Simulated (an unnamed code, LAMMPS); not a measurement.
# Glassy 71SiO2-29K2O (mol %) (144 atoms): cheaper and dearer calculations compared

One fixed geometry of glassy 71SiO2-29K2O (mol %) (144 atoms) is solved on a ladder of settings. A setting counts as converged where the r.m.s. difference of forces stays under 1 % of the r.m.s. force.

Program: the unnamed code. Level of theory: Kohn-Sham DFT, PBE, PAW (set soft_2), plane waves. Results are calculated unless marked as measured.

### Step 1. Starting point

The cell holds 144 atoms: 34 Si, 28 K and 82 O. Cell: a = 13.142 Å, b = 13.142 Å, c = 13.142 Å, α = 90.0°, β = 90.0°, γ = 90.0°. 144 atoms (34 Si, 28 K, 82 O) placed at random at 2.41 g/cm³, melted at 4000 K for 10 ps at fixed volume with the Morse and Coulomb pair potential with partial charges (Pedone, Malavasi, Menziani, Cormack and Segre, J. Phys. Chem. B 110, 11780 (2006)). Quenched from 4000 K to 300 K at 10 K/ps and fixed volume, held 10 ps at zero pressure.

Before any run, some limits are plain. The quench rate of 10 K/ps far exceeds what a furnace or splat quench reaches, so expect more defects and frozen-in strain than in a real sample. The network of bonds at the start is that of the classical potential that made the cell, and needn't be the one that DFT or experiment would give. Only the Γ point is sampled in the main run, in a cell whose shortest periodic width is 13 Å.

### Step 2. How the cell was made

A classical potential supplies the starting structure, since it reaches far longer times than DFT.

This step: classical MD, Morse and Coulomb pair potential with partial charges (Pedone, Malavasi, Menziani, Cormack and Segre, J. Phys. Chem. B 110, 11780 (2006)) (LAMMPS 22 Jul 2025 - Update 4).

Input file in.lmp:

```
# melt-quench of Si34K28O82
units metal
atom_style charge
boundary p p p
region box block 0 13.2291 0 13.2291 0 13.2291
create_box 3 box
mass 1 28.0850   # Si
mass 2 39.0983   # K
mass 3 15.9990   # O
create_atoms 1 random 34 575841 NULL overlap 1.5 maxtry 2000
create_atoms 2 random 28 575848 NULL overlap 1.5 maxtry 2000
create_atoms 3 random 82 575855 NULL overlap 1.5 maxtry 2000
pair_style hybrid/overlay pedone 5.5 coul/long 8.0
pair_coeff * * coul/long
pair_coeff 1 3 pedone 0.340554 2.006700 2.100000 1   # Si-O
pair_coeff 2 3 pedone 0.011612 2.062605 3.305308 5   # K-O
pair_coeff 3 3 pedone 0.042395 1.379316 3.618701 22   # O-O
set type 1 charge 2.4
set type 2 charge 0.6
set type 3 charge -1.2
kspace_style pppm 1.0e-4
neigh_modify delay 0 every 1 check yes
thermo_style custom step time temp pe press density
thermo_modify norm yes
timestep 0.002
thermo 100
min_style cg
minimize 1e-4 1e-4 200 2000
reset_timestep 0
velocity all create 4000 575842 mom yes dist gaussian
fix lim all nve/limit 0.05
fix lan all langevin 4000 4000 0.2 575843 zero yes
thermo 500
run 1000 post no
# [... 7 lines left out ...]
fix md all nvt temp 4000 300 0.2
run 185000 post no
unfix md
thermo 1666
fix md all npt temp 300 300 0.2 iso 0 0 2
run 5000 post no
unfix md
write_dump all custom glass.dump id type xs ys zs modify sort id
```

The run is started by

```sh
lmp -in in.lmp -log none -nocite
```

Numbers of over 12 decimals in the logs are rounded to 6 here.

The log of the run:

```text
LAMMPS (22 Jul 2025 - Update 4)
Created orthogonal box = (0 0 0) to (13.2291 13.2291 13.2291)
Created 34 atoms
Created 28 atoms
Created 82 atoms
PPPM initialization ...
  G vector (1/distance) = 0.38510783
  grid = 15 15 15
  estimated relative force accuracy = 4.2318966e-05
   Step          Time           Temp          PotEng         Press         Density
         0   0              0              1.2111238      748356.84      2.4110104
       100   0.2            0             -13.374082     -21721.81       2.4110104
       111   0.222          0             -13.397676     -17496.754      2.4110104
[... 19 lines left out ...]
[... 2 lines left out ...]
   Step          Time           Temp          PotEng         Press         Density
[... 12 lines left out ...]
   Step          Time           Temp          PotEng         Press         Density
[... 1 line left out ...]
    191590   383.18         303.59004     -13.525959      5892.0075      2.4710987
    193256   386.512        286.7427      -13.530284      3563.0398      2.4992338
    194922   389.844        317.39027     -13.530696      4344.1988      2.4512095
    196000   392            326.13973     -13.5231        3160.8808      2.4592883
```

### Step 3. Plane-wave single point

The first run fixes the reference, at a cutoff of 420 eV.

Input file input.yaml:

```yaml
crystal:
  lattice:
    - [13.14196, 0.0, 0.0]
    - [0.0, 13.14196, 0.0]
    - [0.0, 0.0, 13.14196]
  atoms:
    - { symbol: Si, position: [0.56554, 0.414, 0.62718] }
    - { symbol: Si, position: [0.49681, 0.97274, 0.9096] }
    - { symbol: Si, position: [0.63631, 0.64808, 0.82737] }
    - { symbol: Si, position: [0.68406, 0.17766, 0.32685] }
    - { symbol: Si, position: [0.50581, 0.24038, 0.46472] }
    - { symbol: Si, position: [0.39493, 0.67673, 0.76594] }
    - { symbol: Si, position: [0.32554, 0.64058, 0.15842] }
    - { symbol: Si, position: [0.85086, 0.58335, 0.0655] }
    - { symbol: Si, position: [0.74404, 0.29876, 0.04111] }
    - { symbol: Si, position: [0.77135, 0.66312, 0.62203] }
    - { symbol: Si, position: [0.11958, 0.64123, 0.26516] }
    - { symbol: Si, position: [0.614, 0.1831, 0.89838] }
    - { symbol: Si, position: [0.33858, 0.38199, 0.4208] }
    - { symbol: Si, position: [0.08932, 0.1392, 0.93832] }
    - { symbol: Si, position: [0.86895, 0.44833, 0.64919] }
    - { symbol: Si, position: [0.49159, 0.54238, 0.3089] }
    - { symbol: Si, position: [0.63443, 0.49578, 0.12312] }
    - { symbol: Si, position: [0.57017, 0.63711, 0.51419] }
    - { symbol: Si, position: [0.08283, 0.1902, 0.70532] }
    - { symbol: Si, position: [0.94744, 0.49212, 0.25749] }
    - { symbol: Si, position: [0.40243, 0.80322, 0.56322] }
    - { symbol: Si, position: [0.69811, 0.83617, 0.96426] }
    - { symbol: Si, position: [0.42798, 0.48019, 0.022] }
    - { symbol: Si, position: [0.19153, 0.06384, 0.54505] }
    - { symbol: Si, position: [0.42675, 0.02845, 0.48908] }
    - { symbol: Si, position: [0.08797, 0.4419, 0.73206] }
    - { symbol: Si, position: [0.97198, 0.77773, 0.12075] }
    - { symbol: Si, position: [0.2138, 0.71691, 0.48636] }
    - { symbol: Si, position: [0.44951, 0.35692, 0.82935] }
    - { symbol: Si, position: [0.29142, 0.51999, 0.61813] }
    - { symbol: Si, position: [0.8846, 0.2692, 0.22901] }
    - { symbol: Si, position: [0.77687, 0.4681, 0.87347] }
    [... 106 atom lines left out ...]
    - { symbol: O, position: [0.73442, 0.55557, 0.10153] }
    - { symbol: O, position: [0.53638, 0.52634, 0.05618] }
    - { symbol: O, position: [0.07876, 0.31342, 0.72228] }
    - { symbol: O, position: [0.5522, 0.59988, 0.39899] }
    - { symbol: O, position: [0.85812, 0.74779, 0.60283] }
    - { symbol: O, position: [0.31178, 0.05514, 0.51596] }
kpoints:
  mp_grid: { grid: [1, 1, 1] }
hamiltonian:
  xc: pbe
scf:
  occupations: { method: fermi_dirac, width: 0.025 }
output:
  forces: true
  stress: true
  populations: intrinsic
  dos:
    method: { smearing: { sigma: 0.15 } }
    de: 0.1
    projected: { site_lists: { K: [K], O: [O], Si: [Si] } }
  eigenvalues: true
  write_density: true
  write_potential: true
  volumetric_format: npy
```

The run is started by

```sh
dft run input.yaml --threads 8 --pin off --max-ram 15872MiB --backend cpu --events-out ev --progress --plain --runs-dir out
```

The log of the run:

```text
Engine: dft, x86_64-unknown-linux-gnu
Pseudopotentials: kind: paw
Pseudopotential: Si, paw, valence charge 4, recommended cutoff 420 eV (normal), Si.paw
Pseudopotential: K, paw, valence charge 9, recommended cutoff 420 eV (normal), K.paw
Pseudopotential: O, paw, valence charge 6, recommended cutoff 420 eV (normal), O.paw
[... 5 lines on functional and potentials left out ...]
Crystal: 144 atoms, lattice volume = 2269.763 Å³
Basis set: ecut = 420 eV, 44299 PW (Γ), exchange–correlation on 180×180×180 points (8 copies of the dense FFT grid, shifted against one another)
Bands: 584, of which v1, the nominal top of the filled ones, is band 440 counted from 1 (439 counted from 0)
Symmetry: 1 space group operations
Space group: P1 (ITA 1), of the structure as read, at distance tolerance 1.3e-4 Å
k-points: 1
[... 7 lines on functional and potentials left out ...]
Initial density: superposition of atomic densities (neutral atoms: chi_scale 0, normalization atom), corrected by the library's trained network
Initial wavefunctions: pseudopotential atomic-orbital guess
Functional: x = pbe(κ = 0.804, μ = 0.219515), c = pbe(β = 0.066725)
SCF iter   1: F=—  HF=-111343.844885 eV  |F-HF|=—  |Δ(HF+E_count)|=         —  Δρ=1.95e-3  dr2=1.70e-1  ethr=1.77e-3  ⟨swp⟩=6.0  Hψ=2584  notcnv=0  defer=123
preconditioner: auto → Resta (q_TF=auto, 2.330 Å⁻¹)  ε∞=3.1  [insulator: Δε(μ)=2.401 eV  Ē_g=15.621 eV  σ=0.025 eV  W_gap=1.00  n_scr=460 (ndim 8)  ℏωp=22.4 eV  f_vac=0.142  D(μ)=0.00/eV (n_scr^D=0)  ε∞_Penn≈3.1]
SCF iter   2: F=—  HF=-111343.846459 eV  |F-HF|=—  |Δ(HF+E_count)|=   1.57e-3  Δρ=1.10e-3  dr2=5.08e-2  ethr=1.94e-5  ⟨swp⟩=2.0  Hψ=1023  notcnv=0  defer=140
SCF iter   3: F=—  HF=-111343.845688 eV  |F-HF|=—  |Δ(HF+E_count)|=   7.70e-4  Δρ=7.09e-4  dr2=1.59e-2  ethr=5.78e-6  ⟨swp⟩=2.0  Hψ=809  notcnv=0  defer=140
SCF iter   4: F=—  HF=-111343.843462 eV  |F-HF|=—  |Δ(HF+E_count)|=   2.23e-3  Δρ=2.13e-4  dr2=1.45e-3  ethr=1.81e-6  ⟨swp⟩=2.0  Hψ=803  notcnv=0  defer=140
SCF iter   5: F=—  HF=-111343.843731 eV  |F-HF|=—  |Δ(HF+E_count)|=   2.69e-4  Δρ=1.43e-4  dr2=4.25e-4  ethr=1.65e-7  ⟨swp⟩=2.0  Hψ=846  notcnv=0  defer=140
SCF iter   6: F=—  HF=-111343.843739 eV  |F-HF|=—  |Δ(HF+E_count)|=   8.48e-6  Δρ=4.61e-5  dr2=5.54e-5  ethr=4.83e-8  ⟨swp⟩=2.0  Hψ=849  notcnv=0  defer=140
SCF iter   7: F=—  HF=-111343.843348 eV  |F-HF|=—  |Δ(HF+E_count)|=   3.92e-4  Δρ=1.60e-5  dr2=7.50e-6  ethr=6.30e-9  ⟨swp⟩=2.0  Hψ=1021  notcnv=0  defer=140
SCF iter   8: F=—  HF=-111343.843353 eV  |F-HF|=—  |Δ(HF+E_count)|=   4.85e-6  Δρ=1.40e-5  dr2=3.88e-6  ethr=8.53e-10  ⟨swp⟩=2.0  Hψ=807  notcnv=0  defer=140
SCF iter   9: F=—  HF=-111343.843352 eV  |F-HF|=—  |Δ(HF+E_count)|=   3.65e-7  Δρ=2.63e-6  dr2=1.94e-7  ethr=4.40e-10  ⟨swp⟩=2.0  Hψ=799  notcnv=0  defer=140
SCF iter  10: F=-111343.843352 eV  HF=-111343.843352 eV  |F-HF|=1.53e-8  |Δ(HF+E_count)|=   1.06e-7  Δρ=1.51e-6  dr2=4.84e-8  ethr=1.14e-11  ⟨swp⟩=21.0  Hψ=5254  notcnv=0
SCF 1 converged in 10 iterations: F = -111343.843352 eV  dr2 = 4.84e-8
  greatest PAW one-centre occupation: 0.988 electrons in one spin orbital (limit 2), on the K atom at site 48 (counted from 0), in its partial waves of l = 0
WARN: The input density's exchange-correlation potential varies sharply where the density is thin. Do not read a vacuum level from v_tot or v_xc, or from such a field of the output density. On a cell that repeats whose density bears no net charge and no dipole along the vacuum's axis use v_es (v_loc + v_h of the components); [...]
SCF converged after 10 iterations
Free energy (F): -111343.843352 eV
Harris-Foulkes:  -111343.843352 eV  (|F-HF|=1.53e-8)
Internal energy: -111343.843352 eV  (E = F + TS)
E sigma→0 (E₀):  -111343.843352 eV
Fermi energy:    5.707266 eV
--- Per-component energies (eV) ---
  E_band       = -5009.542111
  E_kinetic    = 23352.201027
  E_local      = -59826.589631  (includes V_loc(G=0)·N_el)
  E_nonlocal   = 5136.752885
  E_hartree    = 22156.813039
  E_xc         = -11822.464519
  E_vxc        = -14073.555011  (∫ρ·V_xc dr)
  E_paw        = -52367.957258  (= ΣΔE_a)
  E_vpaw       = -3912.179554  (= ΣTr[D̂ρ^β])
  E_aug_tail   = 0.209395  (compensation charges beyond the density's cutoff)
  E_ewald      = -37972.808289
  E_smearing   = -0.000000  (= −TS)
  E_closure    = -0.000000  (closes the sum)
  Σ components = -111343.843352   (vs F -111343.843352, Δ=0.00e0)
--- Forces (eV/Å), atoms counted from 1 ---
  atom   1  Si     2.32503561     1.08352779    -1.09593835
  atom   2  Si    -1.39680783     0.00594755    -0.75099883
  atom   3  Si     1.23378600     1.75137154    -2.72043175
  atom   4  Si    -0.58058058     2.12912105    -1.45836977
  atom   5  Si     0.79368455    -0.54251070     1.55177775
  atom   6  Si     1.06629802     0.26278274    -2.63125589
  atom   7  Si     1.06006800    -2.09651556     0.79509714
  atom   8  Si    -1.26465383     0.03917580     1.51899041
  atom   9  Si    -2.40594700     3.95551667     1.33130616
  atom  10  Si    -1.68051540     2.05818056     1.75664347
  atom  11  Si     0.58176167     0.30668913     1.72340968
  atom  12  Si    -3.34907755     0.59682977    -1.60371042
  atom  13  Si     3.32438870     3.26806010     1.48957384
  atom  14  Si    -1.34428148     1.89055732    -1.82257248
[...]
atom 143  O      0.41918598    -1.52141769     0.76408763
  atom 144  O     -1.07215976     0.95723560     0.88050051
  max |Σ_I F_I| component: 6.20e-5 eV/Å
--- Stress (GPa, compression-positive) ---
        6.389357      -0.257004      -0.387224
       -0.257003       5.251312       0.180147
       -0.387224       0.180147       6.904099
  P = ⅓ Tr σ = 6.1816 GPa (61.816 kbar)
--- Band table (eV) ---
  k-point 0: bands = ["-26.0068", "-25.9699", "-25.9422", "-25.4574", [... 568 levels ...], "12.7091", "12.7161", "12.7365", "12.7746", "12.7908", "12.8231", "12.8367", "12.8458", "12.8945", "12.9074", "12.9177", "12.9427"]
--- intrinsic populations: 144 sites ---
  site symbol       q [e]
     0     Si      2.3313
     1     Si      2.4382
     2     Si      2.2541
[...]
143      O      6.9137
  spilling = 0.000000 (of n_electrons = 880.000000)
```

Run time: 11 s. Hardware: 8 threads of AMD EPYC 9R45, shared host; peak memory 3.6 GiB; 79 s of CPU time.

The program notes that the exchange-correlation potential is rough where the density is thin.

Numbers from this run:

```
free energy                                      : -111343.8434 eV
free energy per atom                             : -773.2211 eV/atom
SCF cycles                                       : 10
pressure                                         : 6.182 GPa
r.m.s. force component                           : 1.462 eV/Å
longest force                                    : 6.059 eV/Å
Fermi energy                                     : 5.707 eV
gap (highest filled to lowest empty level) : 2.08 eV
```

The r.m.s. force component of 1.5 eV/Å and the pressure of 6.2 GPa set the scale for the differences below.

### Step 4. Dispersion D4

Semilocal functionals miss long-range dispersion, so a term for it is added. Such a term doesn't depend on the density, so the levels stay.

This step: Kohn-Sham DFT, PBE+D4, PAW (set soft_2), plane waves (unnamed code).

input.yaml, the sections that differ from step 3:

```yaml
hamiltonian:
  xc: pbe
  dispersion: d4
output:
  forces: true
  stress: true
  populations: true
  dos:
    method: { smearing: { sigma: 0.08 } }
    de: 0.1
    projected: { site_lists: { K: [K], O: [O], Si: [Si] } }
  eigenvalues: true
# crystal, kpoints, scf: as in step 3
```

The log of the run:

```text
[...]
Crystal: 144 atoms, lattice volume = 2269.763 Å³
Basis set: ecut = 420 eV, 44299 PW (Γ), exchange–correlation on 180×180×180 points (8 copies of the dense FFT grid, shifted against one another)
Bands: 584, of which v1, the nominal top of the filled ones, is band 440 counted from 1 (439 counted from 0)
Symmetry: 1 space group operations
[...]
k-points: 1
[...]
SCF iter   1: F=—  HF=-111364.024787 eV  |F-HF|=—  |Δ(HF+E_count)|=         —  Δρ=1.95e-3  dr2=1.70e-1  ethr=1.77e-3  ⟨swp⟩=6.0  Hψ=2584  notcnv=0  defer=123
[...]
SCF iter   9: F=—  HF=-111364.023254 eV  |F-HF|=—  |Δ(HF+E_count)|=   3.65e-7  Δρ=2.63e-6  dr2=1.94e-7  ethr=4.40e-10  ⟨swp⟩=2.0  Hψ=799  notcnv=0  defer=140
SCF iter  10: F=-111364.023254 eV  HF=-111364.023254 eV  |F-HF|=1.54e-8  |Δ(HF+E_count)|=   1.07e-7  Δρ=1.51e-6  dr2=4.84e-8  ethr=1.14e-11  ⟨swp⟩=17.0  Hψ=3585  notcnv=0
SCF 1 converged in 10 iterations: F = -111364.023254 eV  dr2 = 4.84e-8
[...]
SCF converged after 10 iterations
Free energy (F): -111364.023254 eV
[...]
Internal energy: -111364.023254 eV  (E = F + TS)
E sigma→0 (E₀):  -111364.023254 eV
Fermi energy:    5.707266 eV
[...]
Σ components = -111364.023254   (vs F -111364.023254, Δ=0.00e0)
--- Forces (eV/Å), atoms counted from 1 ---
  atom   1  Si     2.31836692     1.12675738    -1.07692275
  atom   2  Si    -1.37408795    -0.00635596    -0.76772738
  atom   3  Si     1.22485265     1.70805804    -2.73334024
  atom   4  Si    -0.58932893     2.16191320    -1.46710252
[...]
atom 144  O     -1.07208048     0.95109336     0.88880087
  max |Σ_I F_I| component: 5.69e-5 eV/Å
--- Stress (GPa, compression-positive) ---
        5.020279      -0.243982      -0.397216
       -0.243982       3.874814       0.210494
       -0.397216       0.210494       5.591960
  P = ⅓ Tr σ = 4.8290 GPa (48.290 kbar)
--- Band table (eV) ---
[...]
--- Löwdin populations: 144 sites ---
  site symbol       q [e]
     0     Si      2.3140
     1     Si      2.4208
     2     Si      2.2367
[...]
143      O      6.8152
  spilling = 0.011036 (of n_electrons = 880.000000)
```

Elapsed: 10 s, on 8 threads; peak memory 3.6 GiB.

Forces differ from the reference by 15 meV/Å r.m.s., 1.0 % of their size; the pressure by -1.4 GPa.

[end of part 1 of 3]

[Logs are printed without paths, hosts, clocks, repeated set-up lines and the standing remarks that a program may print on its own settings, such as how far it seeks lower states.]

[Hosts, paths, dates, database ids (printed as entryN), source tags and the programs' standing remarks are cut or masked in the printed files.]
